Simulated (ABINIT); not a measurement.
An input for ABINIT 10.8.3 (CaS (Oldhamite)):

```
acell 3*1.0 Angstrom
rprim 
  -0.000000000000 2.843000000000 2.843000000000
  2.843000000000 -0.000000000000 2.843000000000
  2.843000000000 2.843000000000 -0.000000000000
ntypat 2
znucl 20 16
natom 2
typat 1 2
xred 
  0.000000000000 0.000000000000 0.000000000000
  0.500000000000 0.500000000000 0.500000000000
pp_dirpath "pseudos"
pseudos "Ca.upf, S.upf"
ecut 28
ngkpt 6 6 6
nshiftk 1
shiftk 0 0 0
kptopt 1
chksymbreak 0
istwfk *1
occopt 1
irdwfk 1
optdriver 3
nband 199
ecuteps 8.4
inclvkb 2
awtr 1
symchi 1
indata_prefix "in"
outdata_prefix "out"
tmpdata_prefix "tmp"
```

The database entry behind the starting cell differs from later determinations by our own check (0.1 to 0.3 % short, probably kX units), so it need not match the best structure at ambient conditions.

```sh
OMP_NUM_THREADS=1 mpirun -n 4 abinit run.abi > log
```

Question: Estimate wall time and host memory on 4 MPI ranks of Arm Neoverse V1, shared host.

It took 5.3 min; on shared hardware allow 2.6 min to 11 min. Peak host memory was 1.7 GiB.

[Paths, hosts, dates, memory and timing lines, banners, echoed tables and standing remarks are left out of the program output.]

[Logs are printed without paths, hosts, clocks, repeated set-up lines and the standing remarks that a program may print on its own settings, such as how far it seeks lower states.]

[Runs of the session that timed out or met a known fault of the program may be left out.]

[Hosts, paths, dates, database ids (printed as entryN), source tags and the programs' standing remarks are cut or masked in the printed files.]

[G0W0 gaps are taken among the corrected bands and points alone; a level outside them can change the order at an edge.]

[Where the unnamed code stands beside ABINIT at settings called matched, ABINIT's density can come from a denser mesh and the files from another edition; pairs whose starting gaps differed by over 0.03 eV were left out, so agreement reads better than it is.]
